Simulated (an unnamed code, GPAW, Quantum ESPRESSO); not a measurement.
# Monolayer T-CdBr2: surface electronic structure, part 5 of 8

Wanted: the bands by layer, the work function or ionisation potential, and valence spectra of monolayer T-CdBr2.

unnamed code, Quantum ESPRESSO 7.5 and GPAW 26.7.0; DFT, PBEsol, plane-wave PAW, default files, scalar-relativistic (the session's first sound run).

So far, gap on the k-mesh (eV): step 3 (relaxation, PBEsol) 3.31; step 4 (bands by layer, PBEsol) 3.31; step 5 (with spin–orbit coupling, PBEsol spin-orbit) 3.16; step 6 (Quantum ESPRESSO: self-consistent run) 3.29.

## 9. Quantum ESPRESSO: bands

Level of this step: DFT, PBEsol, plane waves, ultrasoft GBRV pseudopotentials, scalar-relativistic (Quantum ESPRESSO).

The bands are solved at chosen points on the fixed potential, and their plane-wave coefficients give each state's share by layer.

File bands.in:

```
&control
  calculation = 'bands'
  prefix = 'pes'
  outdir = './tmp'
  pseudo_dir = './pp'
  verbosity = 'high'
/
&system
  ibrav = 0
  nat = 3
  ntyp = 2
  ecutwfc = 40.0
  ecutrho = 200.0
  occupations = 'smearing'
  nbnd = 21
  smearing = 'fd'
  degauss = 0.00147
/
&electrons
  conv_thr = 3e-09
  mixing_beta = 0.3
  electron_maxstep = 120
  mixing_mode = 'local-TF'
  diago_full_acc = .true.
/
ATOMIC_SPECIES
Br 79.9040 br_pbesol_v1.4.uspp.F.UPF
Cd 112.4140 cd_pbesol_v1.uspp.F.UPF
CELL_PARAMETERS angstrom
 4.018499030 0.000000000 0.000000000
 -2.009249515 3.480122245 0.000000000
 0.000000000 0.000000000 18.127660928
ATOMIC_POSITIONS crystal
Br -0.000000000 -0.000000000 0.584134985
Cd 0.333333333 0.666666667 0.500000000
Br 0.666666667 0.333333333 0.415865015
K_POINTS crystal
48
 0.33333333 0.33333333 0.00000000 1
 0.31666667 0.31666667 0.00000000 1
 0.30000000 0.30000000 0.00000000 1
 0.28333333 0.28333333 0.00000000 1
 0.26666667 0.26666667 0.00000000 1
 0.25000000 0.25000000 0.00000000 1
 ! [... 40 more points ...]
 0.36666667 0.26666667 0.00000000 1
 0.35000000 0.30000000 0.00000000 1
```

Command:

```console
OMP_NUM_THREADS=1 mpirun -n 8 pw.x -nk 8 -in bands.in > bands.out
```

What it wrote:

```text
[banner, memory and clock lines left out]
Program PWSCF v.7.5 starts

          URL

     Atomic positions and unit cell read from directory:
     ./tmp/pes.save/

     Message from routine setup:
     using ibrav=0 with symmetry is DISCOURAGED, use correct ibrav instead

     G-vector sticks info

     bravais-lattice index     =            0
     lattice parameter (alat)  =       7.5939  a.u.
     unit-cell volume          =    1710.7901 (a.u.)^3
     number of atoms/cell      =            3
     number of atomic types    =            2
     number of electrons       =        26.00
     number of Kohn-Sham states=           21
     kinetic-energy cutoff     =      40.0000  Ry
     charge density cutoff     =     200.0000  Ry
     Exchange-correlation= SLA  PW   PSX  PSC
                           (   1   4  10   8   0   0   0)

     celldm(1)=   7.593863  celldm(2)=   0.000000  celldm(3)=   0.000000
     celldm(4)=   0.000000  celldm(5)=   0.000000  celldm(6)=   0.000000

     crystal axes: (cart. coord. in units of alat)
               a(1) = (   1.000000   0.000000   0.000000 )
               a(2) = (  -0.500000   0.866025   0.000000 )
               a(3) = (   0.000000   0.000000   4.511053 )

     reciprocal axes: (cart. coord. in units 2 pi/alat)
               b(1) = (  1.000000  0.577350 -0.000000 )
               b(2) = (  0.000000  1.154701  0.000000 )
               b(3) = (  0.000000 -0.000000  0.221678 )

     PseudoPot. # 1 for Br read from file:
     ./pp/br_pbesol_v1.4.uspp.F.UPF
     Pseudo is Ultrasoft + core correction, Zval =  7.0
     Generated by new atomic code, or converted to UPF format
     Using radial grid of  879 points,  6 beta functions with:
                l(1) =   0
                l(2) =   0
                l(3) =   1
                l(4) =   1
                l(5) =   2
                l(6) =   2
     Q(r) pseudized with  8 coefficients,  rinner =    1.200   1.200   1.200
                                                       1.200   1.200

     PseudoPot. # 2 for Cd read from file:
     ./pp/cd_pbesol_v1.uspp.F.UPF
     Pseudo is Ultrasoft + core correction, Zval = 12.0
     Generated by new atomic code, or converted to UPF format
     Using radial grid of  889 points,  6 beta functions with:
                l(1) =   0
                l(2) =   0
                l(3) =   1
                l(4) =   1
                l(5) =   2
                l(6) =   2
     Q(r) pseudized with  6 coefficients,  rinner =    1.000   1.000   1.000
                                                       1.000   1.000

     atomic species   valence    mass     pseudopotential
     Br                7.00    79.90400     Br( 1.00)
     Cd               12.00   112.41400     Cd( 1.00)

     12 Sym. Ops., with inversion, found ( 6 have fractional translation)

                                    s                        frac. trans.

      isym =  1     identity

 cryst.   s( 1) = (     1          0          0      )
                  (     0          1          0      )
                  (     0          0          1      )

 cart.    s( 1) = (  1.0000000 -0.0000000  0.0000000 )
                  (  0.0000000  1.0000000  0.0000000 )
                  (  0.0000000  0.0000000  1.0000000 )

      isym =  2     180 deg rotation - cart. axis [1,0,0]

 cryst.   s( 2) = (     1          0          0      )    f =(  0.3333333 )
                  (    -1         -1          0      )       ( -0.3333333 )
                  (     0          0         -1      )       (  0.0000000 )

 cart.    s( 2) = (  1.0000000 -0.0000000  0.0000000 )    f =(  0.5000000 )
                  (  0.0000000 -1.0000000  0.0000000 )       ( -0.2886751 )
                  (  0.0000000  0.0000000 -1.0000000 )       (  0.0000000 )

      isym =  3     120 deg rotation - cryst. axis [0,0,1]

 cryst.   s( 3) = (     0          1          0      )
                  (    -1         -1          0      )
                  (     0          0          1      )

 cart.    s( 3) = ( -0.5000000 -0.8660254  0.0000000 )
                  (  0.8660254 -0.5000000  0.0000000 )
                  (  0.0000000  0.0000000  1.0000000 )

      isym =  4     120 deg rotation - cryst. axis [0,0,-1]

 cryst.   s( 4) = (    -1         -1          0      )
                  (     1          0          0      )
                  (     0          0          1      )

 cart.    s( 4) = ( -0.5000000  0.8660254  0.0000000 )
                  ( -0.8660254 -0.5000000  0.0000000 )
                  (  0.0000000  0.0000000  1.0000000 )

      isym =  5     180 deg rotation - cryst. axis [0,1,0]

 cryst.   s( 5) = (    -1         -1          0      )    f =(  0.3333333 )
                  (     0          1          0      )       ( -0.3333333 )
                  (     0          0         -1      )       (  0.0000000 )

 cart.    s( 5) = ( -0.5000000 -0.8660254  0.0000000 )    f =(  0.5000000 )
                  ( -0.8660254  0.5000000  0.0000000 )       ( -0.2886751 )
                  (  0.0000000  0.0000000 -1.0000000 )       (  0.0000000 )

      isym =  6     180 deg rotation - cryst. axis [1,1,0]

 cryst.   s( 6) = (     0          1          0      )    f =(  0.3333333 )
                  (     1          0          0      )       ( -0.3333333 )
                  (     0          0         -1      )       (  0.0000000 )

 cart.    s( 6) = ( -0.5000000  0.8660254  0.0000000 )    f =(  0.5000000 )
                  (  0.8660254  0.5000000  0.0000000 )       ( -0.2886751 )
                  (  0.0000000  0.0000000 -1.0000000 )       (  0.0000000 )

      isym =  7     inversion

 cryst.   s( 7) = (    -1          0          0      )    f =(  0.3333333 )
                  (     0         -1          0      )       ( -0.3333333 )
                  (     0          0         -1      )       (  0.0000000 )

 cart.    s( 7) = ( -1.0000000  0.0000000  0.0000000 )    f =(  0.5000000 )
                  (  0.0000000 -1.0000000  0.0000000 )       ( -0.2886751 )
                  (  0.0000000  0.0000000 -1.0000000 )       (  0.0000000 )

      isym =  8     inv. 180 deg rotation - cart. axis [1,0,0]

 cryst.   s( 8) = (    -1          0          0      )
                  (     1          1          0      )
                  (     0          0          1      )

 cart.    s( 8) = ( -1.0000000  0.0000000  0.0000000 )
                  (  0.0000000  1.0000000  0.0000000 )
                  (  0.0000000  0.0000000  1.0000000 )

      isym =  9     inv. 120 deg rotation - cryst. axis [0,0,1]

 cryst.   s( 9) = (     0         -1          0      )    f =(  0.3333333 )
                  (     1          1          0      )       ( -0.3333333 )
[...]
k(    7) = (   0.2333333   0.4041452   0.0000000), wk =   0.0416667
        k(    8) = (   0.2166667   0.3752777   0.0000000), wk =   0.0416667
        k(    9) = (   0.2000000   0.3464102   0.0000000), wk =   0.0416667
        k(   10) = (   0.1833333   0.3175426   0.0000000), wk =   0.0416667
        k(   11) = (   0.1666667   0.2886751   0.0000000), wk =   0.0416667
        k(   12) = (   0.1500000   0.2598076   0.0000000), wk =   0.0416667
        k(   13) = (   0.1333333   0.2309401   0.0000000), wk =   0.0416667
        k(   14) = (   0.1166667   0.2020726   0.0000000), wk =   0.0416667
        k(   15) = (   0.1000000   0.1732051   0.0000000), wk =   0.0416667
        k(   16) = (   0.0833333   0.1443376   0.0000000), wk =   0.0416667
[...]
cryst. coord.
[...]
k(   41) = (   0.4666667   0.0666667   0.0000000), wk =   0.0416667
        k(   42) = (   0.4500000   0.1000000   0.0000000), wk =   0.0416667
        k(   43) = (   0.4333333   0.1333333   0.0000000), wk =   0.0416667
        k(   44) = (   0.4166667   0.1666667   0.0000000), wk =   0.0416667
        k(   45) = (   0.4000000   0.2000000   0.0000000), wk =   0.0416667
        k(   46) = (   0.3833333   0.2333333   0.0000000), wk =   0.0416667
        k(   47) = (   0.3666667   0.2666667   0.0000000), wk =   0.0416667
        k(   48) = (   0.3500000   0.3000000   0.0000000), wk =   0.0416667

     Dense  grid:    81635 G-vectors     FFT dimensions: (  36,  36, 160)

     Smooth grid:    58541 G-vectors     FFT dimensions: (  36,  36, 144)

     The potential is recalculated from file :
     ./tmp/pes.save/charge-density

     negative rho (up, down):  2.136E-02 0.000E+00
     Starting wfcs are   17 randomized atomic wfcs +    4 random wfcs

     Band Structure Calculation
     Davidson diagonalization with overlap

     Computing kpt #:     1  of     6 on this pool

     Computing kpt #:     2  of     6 on this pool

     Computing kpt #:     3  of     6 on this pool

     Computing kpt #:     4  of     6 on this pool

     Computing kpt #:     5  of     6 on this pool

     Computing kpt #:     6  of     6 on this pool
     c_bands:  1 eigenvalues not converged

     ethr =  1.15E-11,  avg # of iterations = 98.9

     End of band structure calculation

          k = 0.3333 0.5774 0.0000 (  7296 PWs)   bands (ev):

   -16.7968 -16.7968 -10.2714 -10.2714 -10.1525 -10.1525 -10.1254  -7.1214
    -5.8501  -5.8501  -5.4843  -4.0053  -4.0053   0.8538   3.9712   3.9712
     5.3279   5.5926   6.0173   6.0173   6.3618

          k = 0.3167 0.5485 0.0000 (  7268 PWs)   bands (ev):

   -16.8027 -16.7932 -10.2879 -10.2596 -10.1565 -10.1509 -10.1207  -7.1217
    -5.8649  -5.8497  -5.4456  -4.0457  -3.9642   0.8475   3.9544   3.9665
     5.3010   5.5689   5.9969   6.0020   6.3789

          k = 0.3000 0.5196 0.0000 (  7294 PWs)   bands (ev):

   -16.8131 -16.7903 -10.3067 -10.2536 -10.1574 -10.1548 -10.1114  -7.1210
    -5.9071  -5.8245  -5.3546  -4.0862  -3.9229   0.8330   3.9247   3.9363
     5.2289   5.5040   5.9545   5.9634   6.3603

          k = 0.2833 0.4907 0.0000 (  7290 PWs)   bands (ev):

   -16.8285 -16.7882 -10.3258 -10.2524 -10.1606 -10.1570 -10.1029  -7.1163
    -5.9434  -5.7787  -5.2417  -4.1236  -3.8856   0.8160   3.8621   3.9066
     5.1325   5.3977   5.9018   5.9064   6.2450

          k = 0.2667 0.4619 0.0000 (  7296 PWs)   bands (ev):

   -16.8488 -16.7871 -10.3437 -10.2546 -10.1674 -10.1577 -10.0974  -7.1050
    -5.9583  -5.7174  -5.1206  -4.1545  -3.8553   0.8007   3.7916   3.8562
     5.0288   5.2579   5.8069   5.8443   6.0541

          k = 0.2500 0.4330 0.0000 (  7288 PWs)   bands (ev):

   -16.8742 -16.7870 -10.3596 -10.2587 -10.1750 -10.1611 -10.0955  -7.0854
    -5.9454  -5.6455  -4.9974  -4.1752  -3.8345   0.7894   3.7211   3.7796
     4.9228   5.1012   5.6705   5.7436   5.8404

          k = 0.2333 0.4041 0.0000 (  7282 PWs)   bands (ev):

   -16.9042 -16.7878 -10.3734 -10.2647 -10.1832 -10.1675 -10.0975  -7.0568
    -5.9023  -5.5676  -4.8757  -4.1823  -3.8246   0.7827   3.6536   3.6759
     4.8072   4.9378   5.5275   5.6054   5.6356

          k = 0.2167 0.3753 0.0000 (  7288 PWs)   bands (ev):

   -16.9382 -16.7897 -10.3851 -10.2732 -10.1919 -10.1757 -10.1029  -7.0195
    -5.8284  -5.4869  -4.7581  -4.1733  -3.8261   0.7791   3.5508   3.5877
     4.6670   4.7686   5.4187   5.4501   5.4728

          k = 0.2000 0.3464 0.0000 (  7306 PWs)   bands (ev):

[...]
4.4967   4.5931   5.2850   5.3619   5.3726

          k = 0.1833 0.3175 0.0000 (  7324 PWs)   bands (ev):

[...]
4.3095   4.4151   5.1462   5.2663   5.3866

          k = 0.1667 0.2887 0.0000 (  7321 PWs)   bands (ev):

[...]
4.1254   4.2412   5.0349   5.1740   5.4484

          k = 0.1500 0.2598 0.0000 (  7327 PWs)   bands (ev):

[...]
3.9598   4.0780   4.9497   5.0774   5.5396

          k = 0.1333 0.2309 0.0000 (  7343 PWs)   bands (ev):

[...]
3.8185   3.9322   4.8825   4.9756   5.6192

          k = 0.1167 0.2021 0.0000 (  7343 PWs)   bands (ev):

[...]
3.6991   3.8118   4.8193   4.8717   5.5931

          k = 0.1000 0.1732 0.0000 (  7341 PWs)   bands (ev):

[...]
3.5973   3.7297   4.7458   4.7703   5.4944

          k = 0.0833 0.1443 0.0000 (  7333 PWs)   bands (ev):

[...]
3.5107   3.7075   4.6572   4.6754   5.4086

[...]
k = 0.4667 0.3464 0.0000 (  7328 PWs)   bands (ev):

[...]
4.6636   4.9312   5.9129   5.9576   6.2744

          k = 0.4500 0.3753 0.0000 (  7318 PWs)   bands (ev):

[...]
4.7167   4.8197   5.9276   5.9788   6.3902

          k = 0.4333 0.4041 0.0000 (  7308 PWs)   bands (ev):

[...]
4.7908   4.8348   5.9394   5.9961   6.4171

          k = 0.4167 0.4330 0.0000 (  7284 PWs)   bands (ev):

[...]
4.8849   4.9546   5.9427   6.0058   6.4513

          k = 0.4000 0.4619 0.0000 (  7294 PWs)   bands (ev):

   -16.8143 -16.8049 -10.3482 -10.2802 -10.1740 -10.1115 -10.0843  -7.1437
    -6.1420  -5.5886  -5.1633  -4.0575  -3.8873   0.6755   3.4301   4.2179
     4.9959   5.1163   5.9385   6.0054   6.4951

          k = 0.3833 0.4907 0.0000 (  7294 PWs)   bands (ev):

   -16.8098 -16.7996 -10.3280 -10.2659 -10.1727 -10.1236 -10.0988  -7.1339
    -6.0574  -5.6886  -5.2576  -4.0738  -3.9073   0.7582   3.6426   4.1154
     5.1150   5.2932   5.9377   5.9972   6.5225

          k = 0.3667 0.5196 0.0000 (  7282 PWs)   bands (ev):

   -16.8053 -16.7960 -10.3073 -10.2583 -10.1686 -10.1351 -10.1116  -7.1265
    -5.9702  -5.7685  -5.3589  -4.0664  -3.9343   0.8147   3.8119   4.0429
     5.2244   5.4546   5.9570   5.9918   6.4858

          k = 0.3500 0.5485 0.0000 (  7274 PWs)   bands (ev):

   -16.8008 -16.7947 -10.2878 -10.2604 -10.1607 -10.1451 -10.1213  -7.1224
    -5.8922  -5.8231  -5.4462  -4.0413  -3.9675   0.8451   3.9225   3.9974
     5.3007   5.5607   5.9971   6.0022   6.4016

     XML data file, pseudopotentials, collected wavefunctions

```

A(k,E), total over k along the path and E. Zero: valence-band maximum.

Ten even steps from '0' (0.04 eV⁻¹) to '9' (4.63 eV⁻¹), each cell a mean:
```
222222221000000012221000012222
000000001210001221012222221000
000000000012222000000000000000
000000000000000000000000000000
000000000000000000000000000000
000000000000000000000000000000
000000000000000000000000000000
000000000000000000000000000000
000000001122322111111111100000
544444566678887644455555555555
122234445787678886421111111221
012332245310001233455555432110
443334530000000012211122234444
655432100000000000122100012456
111100011122222111001233332111
222222222111111122222222222222
111100000000000000000111111111
000000000000000000000000000000
000000000000000000000000000000
000000000000000000000000000000
111100000000000000001111111111
999998777665555677788999999999
```
Columns: k along the path (Å⁻¹) from 0 to 2.47; rows upwards: E (eV) from -6.51 to 4.55.

Peaks of A(k,E) at the labelled points: for each region the eleven nearest the zero at most, each over 6 % of that point's highest, and the highest may be left out; weight and spread sum the levels within three half widths or 0.3 eV, so near peaks share levels. Peaks of the spectral function, the first 40 of 43 rows:

| point | weight on | E (eV) | A (1/eV) | weight near the peak | rms spread of levels (eV) |
| --- | --- | --- | --- | --- | --- |
| K | total | -3.47 | 2.226 | 1 | 0 |
| K | total | -2.19 | 4.62 | 3 | 0.172 |
| K | total | -1.85 | 2.824 | 3 | 0.172 |
| K | total | -0.35 | 4.303 | 2 | 0 |
| K | total | 4.51 | 2.131 | 1 | 0 |
| K | top | -3.47 | 0.514 | 0.231 | 0 |
| K | top | -2.19 | 1.311 | 0.914 | 0.178 |
| K | top | -1.83 | 0.945 | 0.914 | 0.178 |
| K | top | -0.35 | 1.353 | 0.63 | 0 |
| K | top | 4.51 | 0.499 | 0.234 | 0 |
| K | middle | -3.47 | 0.451 | 0.201 | 0 |
| K | middle | -2.19 | 0.697 | 0.339 | 0.09 |
| K | middle | -0.35 | 0.386 | 0.177 | 0 |
| K | middle | 4.51 | 0.59 | 0.277 | 0 |
| Γ | total | -2.97 | 2.17 | 1 | 0 |
| Γ | total | -0.47 | 5.514 | 3 | 0.089 |
| Γ | total | -0.01 | 4.775 | 4 | 0.229 |
| Γ | total | 3.29 | 2.161 | 1 | 0 |
| Γ | top | -2.97 | 0.512 | 0.235 | 0 |
| Γ | top | -0.47 | 1.873 | 0.985 | 0.086 |
| Γ | top | -0.01 | 1.702 | 1.42 | 0.229 |
| Γ | top | 3.29 | 0.477 | 0.219 | 0 |
| Γ | middle | -2.97 | 0.494 | 0.228 | 0 |
| Γ | middle | -0.61 | 0.285 | 0.169 | 0.094 |
| Γ | middle | -0.01 | 0.246 | 0.176 | 0.226 |
| Γ | middle | 3.29 | 0.409 | 0.191 | 0 |
| M | total | -6.43 | 6.424 | 5 | 0.152 |
| M | total | -3.53 | 2.254 | 1 | 0 |
| M | total | -2.75 | 2.279 | 1 | 0 |
| M | total | -1.37 | 3.967 | 2 | 0.048 |
| M | total | -0.15 | 3.587 | 2 | 0.069 |
| M | total | 3.83 | 2.144 | 1 | 0 |
| M | top | -3.53 | 0.537 | 0.238 | 0 |
| M | top | -2.75 | 0.669 | 0.297 | 0 |
| M | top | -1.37 | 1.204 | 0.608 | 0.048 |
| M | top | -0.13 | 1.187 | 0.658 | 0.068 |
| M | top | 3.83 | 0.483 | 0.225 | 0 |
| M | middle | -6.43 | 4.141 | 3.17 | 0.153 |
| M | middle | -3.53 | 0.46 | 0.203 | 0 |
| M | middle | -2.75 | 0.289 | 0.121 | 0 |

Levels are drawn here with a half width of 0.15 eV, so heights of A(k,E) don't compare between steps with other widths.

[end of part 5 of 8]

[Logs are printed without paths, hosts, clocks, repeated set-up lines and the standing remarks that a program may print on its own settings, such as how far it seeks lower states.]

[Hosts, paths, dates, database ids (printed as entryN), source tags and the programs' standing remarks are cut or masked in the printed files.]

[Maps of the electrostatic potential energy from the unnamed code leave out the sawtooth potential of an applied field or a dipole correction, so their vacuum need not be flat; work functions include it.]
